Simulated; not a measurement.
# H_i (antibonding, by C) in C (Fd-3m), charge 0, part 2 of 2

One charge state (0) of a hydrogen interstitial in C (Fd-3m), run in a cell of 128 host atoms with 1 H put in.

Plane-wave PAW DFT, PBEsol; relaxation and single points of a defect supercell.

So far: Starting point; Relaxation, PBEsol.

### 3. Single point

Level of this step: plane-wave PAW DFT, PBEsol; single point of a neutral defect supercell on the structure relaxed with PBEsol; PAW set soft_1.

Defect states can disperse in a cell of this size, so the energy is taken again at a 2×2×2 shifted mesh, on the relaxed structure. This run also reports how far each state near the gap is spread, and the spin density at the nuclei.

The sampling is now a 2×2×2 shifted mesh.

q0_M1.point/input.yaml reads:

```yaml
crystal:
  checkpoint: "../q0_M1.relax.run"
  host: checkpoint
basis:
  ecutwfc: 420
  xc_grid: 2
hamiltonian:
  xc: pbesol
  pseudopotentials: { kind: paw, paw: { folder: soft_1 }, xc_functional: pbe }
kpoints:
  mp_grid: { grid: [2, 2, 2], shift: [0.5, 0.5, 0.5] }
magnetization:
  spin_polarized: true
  initial_magnetization: 1
  spin_locking: { lock_magnetization: hard }
scf:
  occupations: { method: fermi_dirac, width: 0.01 }
  max_iter: 80
output:
  forces: true
  eigenvalues: true
  charged_corrections:
    epsilon: 5.87
    static_epsilon: 5.87
    defect_position: [0.633796, 0.455401, 0.455401]
  eigenstates: { localisation: true }
  populations: true
  efg: {}
checkpoint:
  read: "../q0_M1.relax.run"
  write: "../q0_M1.point.run"
  compress: false
  write_wavefunctions: false
  write_every: 100000
```

Launch:

```sh
> dft run input.yaml --threads 4 --pin off --max-ram 7536MiB --backend cpu --events-out ev --progress --plain --runs-dir out
```

Numbers of over 12 decimals in the logs are rounded to 6 here.

Log:

```text
[...]
crystal.checkpoint: the structure is that of <dir>, a `relax` run, at its step 8: its result, under pbesol at a charge of 0 e; 129 atoms read, 0 with a starting moment; crystal.structure_sha256 for this input is
[...]
Crystal: 129 atoms, lattice volume = 655.391 Å³
Basis set: ecut = 420 eV, 12675 PW (Γ), exchange–correlation on 144×144×144 points (8 copies of the dense FFT grid, shifted against one another)
Bands: 386, of which v1, the nominal top of the filled ones, is band 257 counted from 1 (256 counted from 0)
Symmetry: 1 space group operations
[...]
k-points: 4 of 8 (time reversal used)
[...]
Starting moments: Σ|m| = 1 μB on 129 of 129 sites; this step starts from the density that it was given
[...]
iter 1 solved again at ethr=4.72e-6 eV; its pass at ethr=3.10e-3 eV (dr2=2.42e-2 eV) is discarded
[...]
SCF iter   6: F=-31573.694064 eV  HF=-31573.694064 eV  |F-HF|=3.09e-10  |Δ(HF+E_count)|=   2.28e-8  Δρ=7.25e-7 (↑6.05e-7 ↓7.25e-7)  dr2=6.84e-9  dr2_m=1.90e-10  M=1.000 μB ∫|m|=1.060 μB  ethr=1.95e-11  ⟨swp⟩=9.8  Hψ=11223  notcnv=0
SCF 1 converged in 6 iterations: F = -31573.694064 eV  dr2 = 6.84e-9
[...]
SCF converged after 6 iterations
Stability checked in part: among states of this total moment the steps that led to this state did not find it unstable. No probe was made; neither looks for a lower state of another moment (fixed_total_moment; see scf.lower_state_search)
Magnetization: 1.0000 μB (257.0000 up, 256.0000 down)
Absolute magnetization: 1.0616 μB (∫|ρ↑−ρ↓|, with the PAW one-centre terms)
[...]
Per-site moments (μB) at R_I (Å): [(3.4256416331476434e-5, 0.615395), (3.5770549382336e-5, 0.615391), (0.000264335, 0.615162), [... 126 left out ...]
Free energy (F): -31573.694064 eV
[...]
Internal energy: -31573.694064 eV  (E = F + TS)
E sigma→0 (E₀):  -31573.694064 eV
Fermi energy:    18.108595 (↑ 18.744673, ↓ 16.796945) eV
[...]
--- Forces (eV/Å), atoms counted from 1 ---
  atom   1  C      0.04242235     0.04013077     0.04139028
  atom   2  C     -0.04086666    -0.04352435    -0.04247228
  [... 75 atoms left out ...]
  atom  78  C     -0.06211154    -0.06045533    -0.11107052
  [... 5 atoms left out ...]
  atom  84  C     -0.06274092    -0.11222126    -0.05959937
  atom  85  C      0.07803314     0.00277909     0.00484604
  atom  86  C     -0.01459040    -0.01762408    -0.01634507
  [... 21 atoms left out ...]
  atom 108  C     -0.11492719    -0.06139189    -0.06077972
  atom 109  C      0.00240787     0.07854318     0.00112040
  atom 110  C     -0.01831250    -0.01066586    -0.01787560
  [... 4 atoms left out ...]
  atom 115  C      0.00548546     0.00338152     0.07591155
  [... 1 atom left out ...]
  atom 117  C      0.04250096     0.04079889     0.04253300
  [... 11 atoms left out ...]
  atom 129  H      0.02878285     0.02942358     0.02856373
  max |Σ_I F_I| component: 9.45e-7 eV/Å
--- PAW observables at the nuclei: V_zz in 10²¹ V/m², potentials from the cell's mean, atoms counted from 1 ---
  [... 154 lines on atoms farther from the defect left out ...]
  atom  78  C  V_zz =    -0.347852   η = 0.5575   by run symmetry: allowed
            electrostatic potential = -421.264253 V   contact ρ = 860.255392 e/Å³   contact ρ_s (e/Å³): all electrons +0.414064, valence +0.426787
  [... 10 lines on atoms farther from the defect left out ...]
  atom  84  C  V_zz =    -0.348409   η = 0.5570   by run symmetry: allowed
[...]
atom  85  C  V_zz =    -0.013322   η = 0.0865   by run symmetry: allowed
[...]
atom  86  C  V_zz =    -0.349796   η = 0.6134   by run symmetry: allowed
[...]
atom 108  C  V_zz =    -0.347689   η = 0.5550   by run symmetry: allowed
[...]
atom 109  C  V_zz =    -0.013165   η = 0.0398   by run symmetry: allowed
[...]
atom 110  C  V_zz =    -0.349330   η = 0.6108   by run symmetry: allowed
[...]
atom 115  C  V_zz =    -0.013764   η = 0.0988   by run symmetry: allowed
[...]
atom 117  C  V_zz =    -0.014149   η = 0.0730   by run symmetry: allowed
[...]
atom 129  H  V_zz =    -0.014458   η = 0.0238   by run symmetry: allowed
[...]
--- Band table (eV; the first three rows and the last of 8) ---
[...]
[... further k-points left out ...]
--- Löwdin populations: 129 sites ---
  site symbol       q [e]    m [muB]
     0      C      3.9872     0.0001
     1      C      3.9875     0.0002
  [... 75 atoms left out ...]
    77      C      3.9906     0.0334
  [... 5 atoms left out ...]
    83      C      3.9906     0.0334
    84      C      4.0096     0.0031
    85      C      3.9907     0.0332
  [... 21 atoms left out ...]
   107      C      3.9906     0.0334
   108      C      4.0096     0.0031
   109      C      3.9907     0.0332
  [... 4 atoms left out ...]
   114      C      4.0096     0.0031
  [... 1 atom left out ...]
   116      C      4.0093     0.0026
  [... 11 atoms left out ...]
   128      H      0.8229     0.4574
  spilling = 0.003284 (of n_electrons = 513.000000)
```

The job ended after 3.8 min (4 threads of Arm Neoverse V1, shared host; peak memory 5.2 GiB).

In the SCF lines HF is the Harris–Foulkes energy and dr2 the Hartree energy of the density residual, in eV; the loop may stop once dr2 is under the threshold and the program's other checks hold. Hψ counts applications of the Hamiltonian.

Under PBEsol at a 2×2×2 shifted mesh the largest force component on this structure is 0.11 eV/Å, so it isn't at rest in these settings.

From eigenstates.tsv, first k-point; energies on the run's zero. The participation number counts the atoms that a state is spread over, of 129; bands count from 0.

| spin | band | energy (eV) | occupation | participation | largest share on | share |
| --- | --- | --- | --- | --- | --- | --- |
| down | 250 | 13.654 | 1.00 | 94.3 | C33 | 0.02 |
| down | 251 | 13.906 | 1.00 | 128.2 | C128 | 0.01 |
| down | 252 | 13.906 | 1.00 | 128.2 | C30 | 0.01 |
| down | 253 | 14.491 | 1.00 | 128.2 | C117 | 0.01 |
| down | 254 | 15.039 | 1.00 | 128.2 | C115 | 0.01 |
| down | 255 | 15.039 | 1.00 | 128.2 | C85 | 0.01 |
| down | 256 | 18.548 | 0.00 | 10.5 | H129 | 0.29 |
| down | 257 | 20.044 | 0.00 | 124.2 | C19 | 0.01 |
| down | 258 | 20.044 | 0.00 | 124.2 | C78 | 0.01 |
| down | 259 | 20.047 | 0.00 | 123.6 | C117 | 0.01 |
| down | 260 | 20.058 | 0.00 | 121.1 | C84 | 0.01 |
| up | 251 | 13.898 | 1.00 | 128.2 | C25 | 0.01 |
| up | 252 | 13.898 | 1.00 | 128.2 | C30 | 0.01 |
| up | 253 | 14.483 | 1.00 | 128.2 | C31 | 0.01 |
| up | 254 | 15.031 | 1.00 | 128.2 | C29 | 0.01 |
| up | 255 | 15.031 | 1.00 | 128.2 | C127 | 0.01 |
| up | 256 | 17.420 | 1.00 | 7.7 | H129 | 0.34 |
| up | 257 | 20.035 | 0.00 | 124.9 | C108 | 0.01 |
| up | 258 | 20.035 | 0.00 | 124.9 | C78 | 0.01 |
| up | 259 | 20.039 | 0.00 | 123.5 | C117 | 0.01 |
| up | 260 | 20.049 | 0.00 | 121.2 | C84 | 0.01 |
| up | 261 | 20.049 | 0.00 | 121.2 | C78 | 0.01 |

Under PBEsol at the first k-point of a 2×2×2 shifted mesh, the highest filled state is spin up, spread over 8 of 129 atoms, and the lowest empty one, 1.13 eV above it, is spin down, spread over 10 of 129 atoms.

Löwdin populations of the atoms near the centre, and their excess over far atoms of the same element, which can also hold differences between inequivalent host sites (the log counts sites from 0):

| atom | distance from the centre (Å) | electrons | excess |
| --- | --- | --- | --- |
| H129 | 0.42 | 0.823 | - |
| C85 | 1.08 | 4.010 | 0.023 |
| C78 | 1.54 | 3.991 | 0.004 |
| C86 | 1.54 | 3.991 | 0.004 |
| C84 | 1.54 | 3.991 | 0.004 |
| C117 | 1.69 | 4.009 | 0.022 |
| C109 | 1.69 | 4.010 | 0.023 |
| C115 | 1.69 | 4.010 | 0.023 |

The largest moments in the atoms' spheres: H129 0.35, C102 0.02, C54 0.02, C114 0.02, C118 0.02, C78 0.02 μB.

Contact couplings A = (2/3) μ0 ge μB gN μN ρs / (2S h), for each element's most abundant magnetic isotope:

| atom | isotope | distance from the centre (Å) | contact spin density (e/Å³) | A (MHz) |
| --- | --- | --- | --- | --- |
| H129 | 1H | 0.42 | 1.89 | 1249.6 |
| C108 | 13C | 2.02 | 0.414 | 69.0 |
| C84 | 13C | 1.54 | 0.414 | 69.0 |
| C78 | 13C | 1.54 | 0.414 | 69.0 |
| C86 | 13C | 1.54 | 0.406 | 67.7 |
| C110 | 13C | 2.02 | 0.406 | 67.7 |
| C116 | 13C | 2.03 | 0.406 | 67.6 |
| C102 | 13C | 3.17 | 0.337 | 56.1 |
| C54 | 13C | 2.58 | 0.337 | 56.1 |
| C114 | 13C | 3.17 | 0.337 | 56.1 |

### 4. What came out

```json
{
 "charge": "0",
 "total moment": "1.00 μB, locked in the input",
 "energy gained in the first finished relaxation of this state as set up": "9.06 eV, from the start as set up",
 "largest displacement from the places given at the start": "0.42 Å",
 "neighbours of H129": "C 1.50, C 1.50, C 1.50, C 1.51, C 1.74, C 1.75, C 1.75, C 1.75, C 1.75, C 1.75 Å",
 "highest filled state at the first k-point": "spin up, spread over 8 of 129 atoms",
 "lowest empty state at the first k-point": "1.13 eV above it, spin down, spread over 10 of 129 atoms",
 "largest moment in an atom's sphere": "0.35 μB on H129",
 "largest contact hyperfine coupling": "1250 MHz (1H, H129)"
}
```

At charge 0 the cell relaxes by 9.06 eV from its start (a figure that depends in part on that start) in its first finished relaxation; after the last one (PBEsol) atoms stand up to 0.42 Å from the places given at the start; at the first k-point the highest filled state is spread over 8 of 129 atoms and the lowest empty one lies 1.13 eV above it. place-levels (PBEsol) holds charge 0 at 1 μB, and puts (+1/0) at 2.05 eV and (0/−1) at 3.75 eV above the valence top, with a gap of 4.21 eV. The energy fell by 9.056 eV from the randomly displaced start; against the sites as typed, H129 ends farthest off, by 0.42 Å. What this leaves open: PBEsol makes the gap too small and tends to spread out bound carriers; force components of up to 0.11 eV/Å remain in a run at the final settings.

[Logs are printed without paths, hosts, clocks, repeated set-up lines and the standing remarks that a program may print on its own settings, such as how far it seeks lower states.]

[Hosts, paths, dates, database ids (printed as entryN), source tags and the programs' standing remarks are cut or masked in the printed files.]

[A defect's name tells the site on which it was built; relaxed atoms can leave that site.]

[For some hosts the program warned that the k-mesh of the response run may be too coarse for force constants and the static dielectric constant; such warnings are not shown here.]
